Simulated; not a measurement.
# Magnetic state of TiCl3 from several starts

Aim: find out whether TiCl3 carries moments, and which collinear order costs least.

Method: PBEsol with U = 3 eV on Ti d; plane-wave spin-polarised DFT, collinear, default PAW files, self-consistent single point.

In doubt: warnings of the run leave room for a lower electronic state (step 2), so energies may not be the lowest and differences between runs may mislead.

### 1. The structure

Symmetry: C2/m, No. 12, monoclinic system. The conventional cell has a = 5.998 Å, b = 10.468 Å, c = 6.170 Å, α = 90.00°, β = 90.17°, γ = 90.00°. Nearest to Ti lie 6 Cl at 2.37 to 2.45 Å. Nearest to Cl lie 2 Ti at 2.45 Å. Nearest to Cl lie 2 Ti at 2.37 to 2.45 Å. Farther neighbours and most contacts between anions are not listed.

Structure file:

```cif
data_structure
_symmetry_space_group_name_H-M 'P 1'
_symmetry_Int_Tables_number 1
_cell_length_a 6.0324
_cell_length_b 6.0324
_cell_length_c 6.1699
_cell_angle_alpha 90.083
_cell_angle_beta 90.083
_cell_angle_gamma 120.378
_cell_volume 193.70
loop_
_atom_site_label
_atom_site_type_symbol
_atom_site_fract_x
_atom_site_fract_y
_atom_site_fract_z
_atom_site_occupancy
Ti1 Ti 0.32335 0.67665 0.00000 1
Ti2 Ti 0.67665 0.32335 0.00000 1
Cl3 Cl 0.65519 0.65519 0.21319 1
Cl4 Cl 0.34481 0.34481 0.78681 1
Cl5 Cl 0.34506 0.99792 0.23446 1
Cl6 Cl 0.99792 0.34506 0.23446 1
Cl7 Cl 0.00208 0.65494 0.76554 1
Cl8 Cl 0.65494 0.00208 0.76554 1
```

### 2. Run 1 (ferro ++)

The density is converged from the given moments; the state reached depends on that start.

All moments start parallel, the simplest order.

The input, input.yaml:

```yaml
crystal:
  lattice:
    - [2.9989562933, -5.234171235, 0.0]
    - [2.9989562933, 5.234171235, 0.0]
    - [-0.017877073, 0.0, 6.1698947979]
  atoms:
    - { symbol: Ti, position: [0.32335174, 0.67664826, 0.0], spin: 1.0 }
    - { symbol: Ti, position: [0.67664826, 0.32335174, 0.0], spin: 1.0 }
    - { symbol: Cl, position: [0.65518537, 0.65518537, 0.21318945] }
    - { symbol: Cl, position: [0.34481463, 0.34481463, 0.78681055] }
    - { symbol: Cl, position: [0.34505549, 0.99792175, 0.23446033] }
    - { symbol: Cl, position: [0.99792175, 0.34505549, 0.23446033] }
    - { symbol: Cl, position: [0.00207825, 0.65494451, 0.76553967] }
    - { symbol: Cl, position: [0.65494451, 0.00207825, 0.76553967] }
magnetization:
  spin_polarized: true
kpoints:
  mp_grid: { grid: [6, 6, 6] }
hamiltonian:
  xc: pbesol
  hubbard:
    sites: [{ species: Ti, l: d, u_eff: 3.0 }]
    projectors: ortho-atomic
scf:
  occupations: { method: fermi_dirac, width: 0.1 }
checkpoint:
  write: ground.run
  compress: false
  write_wavefunctions: false
  write_every: 100000
```

The run is started by

```bash
$ dft run input.yaml --threads 4 --pin off --max-ram 8192MiB --backend cpu --events-out ev --progress --plain --runs-dir out
```

Numbers of over 12 decimals in the logs are rounded to 6 here.

Output:

```text
Engine: dft, aarch64-unknown-linux-gnu
Pseudopotentials: kind: paw
Pseudopotential: Ti, paw, valence charge 12, recommended cutoff 420 eV (normal), Ti.paw
Pseudopotential: Cl, paw, valence charge 7, recommended cutoff 420 eV (normal), Cl.paw
Functional definition: PBEsol
  exchange = pbesol_x
  correlation = pbesol_c
Crystal: 8 atoms, lattice volume = 193.698 Å³
Basis set: ecut = 420 eV, 3795 PW (Γ)
Bands: 42, of which v1, the nominal top of the filled ones, is band 33 counted from 1 (32 counted from 0)
Symmetry: 4 space group operations
Space group: C2/m (ITA 12), of the structure as read, at distance tolerance 5.8e-5 Å
Magnetic group: BNS 12.58 (UNI 65), of the structure as read, at distance tolerance 5.8e-5 Å
k-points: 68 of 216
Non-local potential: Ti, projectors of the file, l = 0: 3, l = 1: 2, l = 2: 3, l = 3: 1
Non-local potential: Cl, projectors of the file, l = 0: 2, l = 1: 2, l = 2: 2
PAW form: soft (Blöchl's): semilocal exchange-correlation on the pseudo side does not see the compensation charge
PAW frozen core: Ti, regenerated for the run's functional, and the local potential with it (the file was generated under x = pbe(κ = 0.804, μ = 0.219515), c = pbe(β = 0.066725))
PAW frozen core: Cl, regenerated for the run's functional, and the local potential with it (the file was generated under x = pbe(κ = 0.804, μ = 0.219515), c = pbe(β = 0.066725))
PAW one-centre angular grid: Ti, 590 points (default); XC on 64 Gauss nodes
PAW one-centre angular grid: Cl, 110 points (default); XC on 64 Gauss nodes
Initial density: superposition of atomic densities (chi_scale 0.1, normalization cell, long waves kept (reshape's long-wave potential 0.13 eV rms))
Starting moments: Σ|m| = 2 μB on 2 of 8 sites
Initial wavefunctions: pseudopotential atomic-orbital guess
Functional: x = pbesol(κ = 0.804, μ = 0.123457), c = pbesol(β = 0.046)
SCF iter   1: F=—  HF=-11329.234054 eV  |F-HF|=—  |Δ(HF+E_count)|=         —  Δρ=9.41e-2 (↑9.41e-2 ↓5.99e-2)  dr2=1.06e2  dr2_m=6.65e-1  M=2.096 μB ∫|m|=4.254 μB  β_m=1.00  ethr=3.10e-3  ⟨swp⟩=7.1  Hψ=24947  notcnv=0
preconditioner: auto → Kerker (q_TF=auto, 2.280 Å⁻¹)  [metal: Δε(μ)=0.002 eV  Ē_g=6.382 eV  σ=0.100 eV  W_gap=0.01  n_scr=28 (ndim 8)  ℏωp=18.9 eV  f_vac=0.058  D(μ)=6.67/eV (n_scr^D=58)]
spin=Collinear: Kerker preconditioning applied to the charge; magnetization (m = ρ↑ − ρ↓) channel mixes plain (no charge-response kernel on spin).
SCF iter   2: F=—  HF=-11321.538767 eV  |F-HF|=—  |Δ(HF+E_count)|=    7.70e0  Δρ=2.80e-2 (↑2.80e-2 ↓1.43e-2)  dr2=4.72e0  dr2_m=3.11e-1  M=2.000 μB ∫|m|=2.702 μB  β_m=0.30  ethr=3.10e-3  ⟨swp⟩=3.5  Hψ=13894  notcnv=0
SCF iter   3: F=—  HF=-11321.137230 eV  |F-HF|=—  |Δ(HF+E_count)|=   4.02e-1  Δρ=1.90e-2 (↑1.90e-2 ↓1.06e-2)  dr2=3.00e0  dr2_m=1.56e-1  M=2.000 μB ∫|m|=2.702 μB  β_m=1.00  ethr=3.10e-3  ⟨swp⟩=2.7  Hψ=10449  notcnv=0
SCF iter   4: F=—  HF=-11320.595118 eV  |F-HF|=—  |Δ(HF+E_count)|=   5.42e-1  Δρ=7.06e-3 (↑7.06e-3 ↓6.22e-3)  dr2=6.26e-1  dr2_m=3.14e-3  M=2.000 μB ∫|m|=2.665 μB  β_m=1.00  ethr=3.10e-3  ⟨swp⟩=2.4  Hψ=11884  notcnv=0
SCF iter   5: F=—  HF=-11320.564273 eV  |F-HF|=—  |Δ(HF+E_count)|=   3.08e-2  Δρ=4.40e-3 (↑4.40e-3 ↓2.96e-3)  dr2=1.48e-1  dr2_m=4.70e-3  M=2.000 μB ∫|m|=2.524 μB  β_m=0.30  ethr=9.48e-4  ⟨swp⟩=3.8  Hψ=11149  notcnv=0
SCF iter   6: F=—  HF=-11320.650355 eV  |F-HF|=—  |Δ(HF+E_count)|=   8.61e-2  Δρ=5.82e-3 (↑5.82e-3 ↓2.78e-3)  dr2=1.62e-1  dr2_m=6.78e-3  M=2.000 μB ∫|m|=2.457 μB  β_m=0.30  ethr=2.24e-4  ⟨swp⟩=2.1  Hψ=11397  notcnv=0
SCF iter   7: F=—  HF=-11320.669242 eV  |F-HF|=—  |Δ(HF+E_count)|=   1.89e-2  Δρ=2.20e-3 (↑1.64e-3 ↓2.20e-3)  dr2=3.37e-2  dr2_m=1.22e-3  M=2.000 μB ∫|m|=2.495 μB  β_m=0.30  ethr=2.24e-4  ⟨swp⟩=2.5  Hψ=12154  notcnv=0
SCF iter   8: F=—  HF=-11320.696434 eV  |F-HF|=—  |Δ(HF+E_count)|=   2.72e-2  Δρ=1.80e-3 (↑1.31e-3 ↓1.80e-3)  dr2=2.20e-2  dr2_m=9.91e-4  M=2.000 μB ∫|m|=2.478 μB  β_m=0.30  ethr=5.11e-5  ⟨swp⟩=1.0  Hψ=6528  notcnv=0
Mixer restart at iter 8: flushing history
spin-set hold released at iteration 8 (site moments contracting): the magnetisation degrees of freedom join the quasi-Newton model from the next iteration; the mixer history was flushed
SCF iter   9: F=—  HF=-11320.705552 eV  |F-HF|=—  |Δ(HF+E_count)|=   9.12e-3  Δρ=1.08e-3 (↑8.20e-4 ↓1.08e-3)  dr2=4.88e-3  dr2_m=9.86e-4  M=2.000 μB ∫|m|=2.455 μB  β_m=0.57  ethr=3.33e-5  ⟨swp⟩=2.0  Hψ=6841  notcnv=0
[...]
SCF 1 converged in 19 iterations: F = -11320.724664 eV  dr2 = 7.34e-8
  greatest PAW one-centre occupation: 0.999 electrons in one spin orbital (limit 2), on the Ti atom at site 1 (counted from 0), in its partial waves of l = 0
Following the negative reading down, search 1: the free energy F (with its fill's electron-count term) along its direction. At the converged state itself: F - F(close) = -6.530e-10 eV
  point 1 (+, 4.0e-4 eV away): F - F(close) = -6.111e-4 eV
  point 2 (+, 1.6e-3 eV away): F - F(close) = -2.416e-3 eV
  point 3 (+, 6.4e-3 eV away): F - F(close) = -9.422e-3 eV
  point 4 (+, 2.6e-2 eV away): F - F(close) = -3.611e-2 eV
  point 5 (+, 1.0e-1 eV away): F - F(close) = -1.347e-1 eV
  point 6 (+, 4.1e-1 eV away): F - F(close) = -3.883e-1 eV
  point 7 (+, 1.6e0 eV away): F - F(close) = -5.316e-1 eV
  point 8 (+, 6.6e0 eV away): F - F(close) = -4.502e-1 eV
  point 9 (-, 1.0e-1 eV away): F - F(close) = -1.725e-1 eV
  point 10 (-, 4.1e-1 eV away): F - F(close) = -4.335e-1 eV
  point 11 (-, 1.6e0 eV away): F - F(close) = -5.549e-1 eV
  point 12 (-, 6.6e0 eV away): F - F(close) = -4.661e-1 eV
Initial density: handed on by an earlier stage of this run
Starting moments: Σ|m| = 2 μB on 2 of 8 sites; this step starts from the density that it was given
Initial wavefunctions: those handed on with the density
[...]
preconditioner: auto → Resta (q_TF=auto, 2.280 Å⁻¹)  ε∞=5.7  [insulator: Δε(μ)=1.633 eV  Ē_g=8.703 eV  σ=0.100 eV  W_gap=1.00  n_scr=28 (ndim 8)  ℏωp=18.9 eV  f_vac=0.100  D(μ)=0.00/eV (n_scr^D=0)  ε∞_Penn≈5.7]
spin=Collinear: Resta preconditioning applied to the charge; magnetization (m = ρ↑ − ρ↓) channel mixes plain (no charge-response kernel on spin).
[...]
SCF 2 converged in 9 iterations: F = -11321.287768 eV  dr2 = 6.55e-9
The result is that of the SCF that stage 1 started: 0.56 eV lower in free energy than the state whose close was followed first; 19 iterations were spent on what was left
Symmetry: 2 space group operations
k-points: 68 of 216 (time reversal used)
Initial density: read from a saved state, or passed on in memory by an earlier SCF of this step, an earlier step, the calling program or the single point that the run made first
Initial wavefunctions: those read from a saved state, or passed on in memory by an earlier step or the calling program
iter 1 solved again at ethr=9.93e-12 eV; its pass at ethr=1.52e-6 eV (dr2=6.56e-9 eV) is discarded
SCF iter   1: F=—  HF=-11321.287768 eV  |F-HF|=—  |Δ(HF+E_count)|=         —  Δρ=2.92e-6 (↑2.92e-6 ↓4.09e-7)  dr2=6.56e-9  dr2_m=3.92e-9  M=2.000 μB ∫|m|=2.238 μB  ethr=9.93e-12  ⟨swp⟩=1.0  Hψ=26089  notcnv=0
preconditioner: auto → Resta (q_TF=auto, 2.280 Å⁻¹)  ε∞=5.6  [insulator: Δε(μ)=1.715 eV  Ē_g=8.772 eV  σ=0.100 eV  W_gap=1.00  n_scr=28 (ndim 8)  ℏωp=18.9 eV  f_vac=0.100  D(μ)=0.00/eV (n_scr^D=0)  ε∞_Penn≈5.6]
spin=Collinear: Resta preconditioning applied to the charge; magnetization (m = ρ↑ − ρ↓) channel mixes plain (no charge-response kernel on spin).
SCF iter   2: F=—  HF=-11321.287769 eV  |F-HF|=—  |Δ(HF+E_count)|=   3.66e-7  Δρ=1.68e-5 (↑1.68e-5 ↓1.45e-5)  dr2=1.89e-6  dr2_m=2.92e-8  M=2.000 μB ∫|m|=2.238 μB  ethr=1.52e-6  ⟨swp⟩=1.1  Hψ=19453  notcnv=0
SCF iter   3: F=—  HF=-11321.287768 eV  |F-HF|=—  |Δ(HF+E_count)|=   5.21e-8  Δρ=2.23e-6 (↑2.23e-6 ↓1.69e-6)  dr2=3.43e-8  dr2_m=1.47e-9  M=2.000 μB ∫|m|=2.238 μB  ethr=1.52e-10  ⟨swp⟩=2.1  Hψ=15524  notcnv=0
SCF iter   4: F=-11321.287768 eV  HF=-11321.287768 eV  |F-HF|=7.06e-10  |Δ(HF+E_count)|=   1.20e-9  Δρ=2.92e-7 (↑2.92e-7 ↓2.68e-7)  dr2=8.58e-10  dr2_m=2.43e-11  M=2.000 μB ∫|m|=2.238 μB  ethr=6.33e-11  ⟨swp⟩=1.0  Hψ=16212  notcnv=0
an SCF along what the orbitals of the run's state read of its open shells (or to have them read: on a GPU, or by another smearing), with 2 of the crystal's symmetry operations given up, reached no lower state that the run goes on to. This is no proof of a minimum
k-points: 112 of 216
iter 1 solved again at ethr=9.93e-12 eV; its pass at ethr=1.52e-6 eV (dr2=6.56e-9 eV) is discarded
SCF iter   1: F=—  HF=-11321.287768 eV  |F-HF|=—  |Δ(HF+E_count)|=         —  Δρ=2.92e-6 (↑2.92e-6 ↓4.09e-7)  dr2=6.56e-9  dr2_m=3.92e-9  M=2.000 μB ∫|m|=2.238 μB  ethr=9.93e-12  ⟨swp⟩=1.0  Hψ=42959  notcnv=0
spin=Collinear: Resta preconditioning applied to the charge; magnetization (m = ρ↑ − ρ↓) channel mixes plain (no charge-response kernel on spin).
SCF iter   2: F=—  HF=-11321.287769 eV  |F-HF|=—  |Δ(HF+E_count)|=   8.45e-7  Δρ=3.97e-5 (↑3.97e-5 ↓2.28e-5)  dr2=7.07e-6  dr2_m=1.93e-7  M=2.000 μB ∫|m|=2.238 μB  ethr=1.52e-6  ⟨swp⟩=1.6  Hψ=34910  notcnv=0
SCF iter   3: F=—  HF=-11321.287768 eV  |F-HF|=—  |Δ(HF+E_count)|=   8.56e-7  Δρ=4.43e-6 (↑2.96e-6 ↓4.43e-6)  dr2=1.53e-7  dr2_m=6.23e-9  M=2.000 μB ∫|m|=2.238 μB  ethr=1.47e-8  ⟨swp⟩=1.2  Hψ=20188  notcnv=0
SCF iter   4: F=-11321.287768 eV  HF=-11321.287768 eV  |F-HF|=1.46e-9  |Δ(HF+E_count)|=   3.22e-7  Δρ=9.35e-7 (↑8.20e-7 ↓9.35e-7)  dr2=2.74e-9  dr2_m=4.21e-10  M=2.000 μB ∫|m|=2.238 μB  ethr=1.52e-10  ⟨swp⟩=1.1  Hψ=26795  notcnv=0
an SCF along what the orbitals of the run's state read of its open shells (or to have them read: on a GPU, or by another smearing), with 2 of the crystal's symmetry operations given up (112 k-points in place of 68), reached no lower state that the run goes on to. This is no proof of a minimum
WARN: an SCF from antiferromagnetic starting moments (-1.00, 1.00, 0.00, 0.00, 0.00, 0.00, 0.00, 0.00 Bohr magnetons, atom by atom) was not made, by what the run has read of turns of its moments that order reads lower: the deck asks for what bars it, or types moments that do (magnetization.spin_polarized, in the input reference, names some of the keys), or the run goes by scf.lower_state_search: light, the default, which as a rule tries one only behind a close that has lost an order of both signs, or on which an open d or half-filled 4f shell of a PAW file has lost a moment that was set nearer to Hund's than to what is left; [rest of the remark cut]
SCF converged after 9 iterations
Magnetization: 2.0000 μB (34.0000 up, 32.0000 down)
Absolute magnetization: 2.2183 μB (∫|ρ↑−ρ↓|, with the PAW one-centre terms)
Spin contamination: 0.0110 ħ² per cell (⟨S²⟩ above its minimum at these occupations)
Per-site moments (μB) at R_I (Å): [(0.803480, 0.976207), (0.803480, 0.976207), (-0.010492, 1.011176), (-0.010492, 1.011176), (-0.00685938, 0.976207), (-0.00685938, 0.976207), (-0.00685938, 0.976207), (-0.00685938, 0.976207)]
Free energy (F): -11321.287768 eV
Harris-Foulkes:  -11321.287768 eV  (|F-HF|=1.66e-8)
Internal energy: -11321.287569 eV  (E = F + TS)
E sigma→0 (E₀):  -11321.287669 eV
Entropy (-TS):   -0.000199 eV (-0.025 meV/atom)
Fermi energy:    4.746597 eV
--- Per-component energies (eV) ---
  E_band       = -663.420577
  E_kinetic    = 1505.613144
  E_local      = -4852.713678  (includes V_loc(G=0)·N_el)
  E_nonlocal   = 191.739973
  E_hartree    = 1891.346933
  E_xc         = -828.086373
  E_vxc        = -969.599713  (∫ρ·V_xc dr)
  E_hubbard    = 3.579430  (on-site DFT+U / exact-exchange correction)
  E_vhub       = -0.154971  (the Hubbard potential's part of the band-sum identity)
  E_paw        = -5893.935217  (= ΣΔE_a)
  E_vpaw       = -320.998946  (= ΣTr[D̂ρ^β])
  E_aug_tail   = 0.000799  (compensation charges beyond the density's cutoff)
  E_ewald      = -3339.581940
  E_core_change = 0.749361  (= ΣΔE_core)
  E_smearing   = -0.000199  (= −TS)
  E_closure    = 0.000000  (closes the sum)
  Σ components = -11321.287768   (vs F -11321.287768, Δ=0.00e0)
--- Band table (eV; the first three rows and the last of 136) ---
  k-point 0 ↑: bands = [... 29 lower, 2.2378, 2.3794, 2.5079, 3.4036, 3.6425, 5.6704, 5.8447, 6.0594, ... 5 higher]
  k-point 1 ↑: bands = [... 29 lower, 2.1071, 2.3715, 2.4993, 3.4496, 3.6335, 5.6601, 5.8361, 6.0651, ... 5 higher]
  k-point 2 ↑: bands = [... 29 lower, 2.2207, 2.3535, 2.4818, 3.5042, 3.6131, 5.6431, 5.8136, 6.0765, ... 5 higher]
  k-point 67 ↓: bands = [... 29 lower, 2.1595, 2.1597, 2.1694, 6.1726, 6.2695, 6.5629, 6.6709, 7.0950, ... 5 higher]
Occupation matrices written to <dir>
```

The job ended after 4.6 min (4 threads of Arm Neoverse V2, shared host; peak memory 4 GiB; 18 min of CPU time).

Site moment by atom:

```tsv
atom	site moment (μB)
Ti1	0.803
Ti2	0.803
Cl3	-0.010
Cl4	-0.010
Cl5	-0.007
Cl6	-0.007
Cl7	-0.007
Cl8	-0.007
```

The run ends ferromagnetic, with moments up to 0.803 μB.

### 3. Start 2: antiferro +−

Opposed moments come next; the k mesh has the same density, so that energies compare.

The shells start from the occupation matrices of the lowest run so far, in the hope that the orders share one orbital state.

The input, input.yaml:

```yaml
crystal:
  lattice:
    - [2.9989562933, -5.234171235, 0.0]
    - [2.9989562933, 5.234171235, 0.0]
    - [-0.017877073, 0.0, 6.1698947979]
  atoms:
    - { symbol: Ti, position: [0.32335174, 0.67664826, 0.0], spin: 1.0 }
    - { symbol: Ti, position: [0.67664826, 0.32335174, 0.0], spin: -1.0 }
    - { symbol: Cl, position: [0.65518537, 0.65518537, 0.21318945] }
    - { symbol: Cl, position: [0.34481463, 0.34481463, 0.78681055] }
    - { symbol: Cl, position: [0.34505549, 0.99792175, 0.23446033] }
    - { symbol: Cl, position: [0.99792175, 0.34505549, 0.23446033] }
    - { symbol: Cl, position: [0.00207825, 0.65494451, 0.76553967] }
    - { symbol: Cl, position: [0.65494451, 0.00207825, 0.76553967] }
magnetization:
  spin_polarized: true
kpoints:
  mp_grid: { grid: [6, 6, 6] }
hamiltonian:
  xc: pbesol
  hubbard:
    occupation_matrices:
      a0_more:
        matrix:
          - [0.6774, 0.2321, 0.0, -0.3385, 0.0]
          - [0.2321, 0.2845, 0.0, -0.0699, 0.0]
          - [0.0, 0.0, 0.2292, 0.0, -0.077]
          - [-0.3385, -0.0699, 0.0, 0.3723, 0.0]
          - [0.0, 0.0, -0.077, 0.0, 0.1604]
      a0_less:
        matrix:
          - [0.075, -0.003, 0.0, 0.0135, 0.0]
          - [-0.003, 0.1725, 0.0, 0.0653, 0.0]
          - [0.0, 0.0, 0.1888, 0.0, -0.0742]
          - [0.0135, 0.0653, 0.0, 0.1373, 0.0]
          - [0.0, 0.0, -0.0742, 0.0, 0.1406]
      a1_more:
        matrix:
          - [0.6774, 0.2321, 0.0, -0.3385, 0.0]
          - [0.2321, 0.2845, 0.0, -0.0699, 0.0]
          - [0.0, 0.0, 0.2292, 0.0, -0.077]
          - [-0.3385, -0.0699, 0.0, 0.3723, 0.0]
          - [0.0, 0.0, -0.077, 0.0, 0.1604]
      a1_less:
        matrix:
          - [0.075, -0.003, 0.0, 0.0135, 0.0]
          - [-0.003, 0.1725, 0.0, 0.0653, 0.0]
          - [0.0, 0.0, 0.1888, 0.0, -0.0742]
          - [0.0135, 0.0653, 0.0, 0.1373, 0.0]
          - [0.0, 0.0, -0.0742, 0.0, 0.1406]
    sites:
      - { site: 0, l: d, u_eff: 3.0, starting_ns: [{ spin: up, occupation_matrix: a0_more }, { spin: down, occupation_matrix: a0_less }] }
      - { site: 1, l: d, u_eff: 3.0, starting_ns: [{ spin: up, occupation_matrix: a1_less }, { spin: down, occupation_matrix: a1_more }] }
    projectors: ortho-atomic
scf:
  occupations: { method: fermi_dirac, width: 0.1 }
  lower_state_search: "off"
checkpoint:
  write: ground.run
  compress: false
  write_wavefunctions: false
  write_every: 100000
```

Output:

```text
[...]
Crystal: 8 atoms, lattice volume = 193.698 Å³
Basis set: ecut = 420 eV, 3795 PW (Γ)
Bands: 42, of which v1, the nominal top of the filled ones, is band 33 counted from 1 (32 counted from 0)
Symmetry: 2 space group operations
[...]
k-points: 68 of 216 (time reversal used)
[...]
Starting moments: Σ|m| = 2 μB on 2 of 8 sites
Starting magnetic order: antiferromagnet; an inversion exchanges its spin sublattices: spin-degenerate at every k-point
[...]
SCF iter   1: F=—  HF=-11329.710238 eV  |F-HF|=—  |Δ(HF+E_count)|=         —  Δρ=7.33e-2 (↑7.33e-2 ↓7.33e-2)  dr2=9.28e1  dr2_m=3.67e-1  M=-0.000 μB ∫|m|=2.906 μB  β_m=1.00  ethr=3.10e-3  ⟨swp⟩=7.1  Hψ=24986  notcnv=0
[...]
SCF iter  17: F=-11321.306861 eV  HF=-11321.306861 eV  |F-HF|=1.01e-8  |Δ(HF+E_count)|=   1.38e-7  Δρ=9.92e-7 (↑9.92e-7 ↓9.72e-7)  dr2=8.62e-9  dr2_m=4.84e-10  M=-0.000 μB ∫|m|=2.164 μB  ethr=9.72e-11  ⟨swp⟩=1.0  Hψ=16456  notcnv=0
SCF 1 converged in 17 iterations: F = -11321.306861 eV  dr2 = 8.62e-9
[...]
SCF converged after 17 iterations
Magnetization: -0.0000 μB (33.0000 up, 33.0000 down)
Absolute magnetization: 2.1417 μB (∫|ρ↑−ρ↓|, with the PAW one-centre terms)
[...]
Per-site moments (μB) at R_I (Å): [(0.781544, 0.976207), (-0.781545, 0.976207), (7.842817350230949e-8, 1.011176), (7.842817352440375e-8, 1.011176), (-0.00442896, 0.976207), (0.00442914, 0.976207), (-0.00442896, 0.976207), (0.00442914, 0.976207)]
Free energy (F): -11321.306861 eV
[...]
Internal energy: -11321.306764 eV  (E = F + TS)
E sigma→0 (E₀):  -11321.306813 eV
Entropy (-TS):   -0.000097 eV (-0.012 meV/atom)
Fermi energy:    4.679349 eV
[...]
--- Specified on-site occupations, and those of the state reported ---
  electrons in the specified blocks: 4.8760 specified, 4.8796 found
  site 0 (l=d) ↑: largest change of an orbital's occupation 0.0270; electrons 1.7238 specified, 1.7086 found; spectral distance 0.0113
  site 1 (l=d) ↓: largest change of an orbital's occupation 0.0270; electrons 1.7238 specified, 1.7086 found; spectral distance 0.0113
[...]
Occupation matrices written to <dir>
```

Elapsed: 38 s, on 4 threads; peak memory 1.2 GiB; 2.5 min of CPU time.

Site moment by atom:

```tsv
atom	site moment (μB)
Ti1	0.782
Ti2	-0.782
Cl3	0.000
Cl4	0.000
Cl5	-0.004
Cl6	0.004
Cl7	-0.004
Cl8	0.004
```

The run ends antiferromagnetic, with moments up to 0.782 μB, 2.39 meV an atom below the first run in free energy.

(Part 1 of 2 ends here.)

[Logs and program files are shortened in this print: banners, set-up blocks, solver, clock and traceback lines can be left out without a mark of their own.]

[Logs are printed without paths, hosts, clocks, repeated set-up lines and the standing remarks that a program may print on its own settings, such as how far it seeks lower states.]

[Hosts, paths, dates, database ids (printed as entryN), source tags and the programs' standing remarks are cut or masked in the printed files.]

[Where a cell is said to come from a database of computed structures, the database is the Materials Project.]
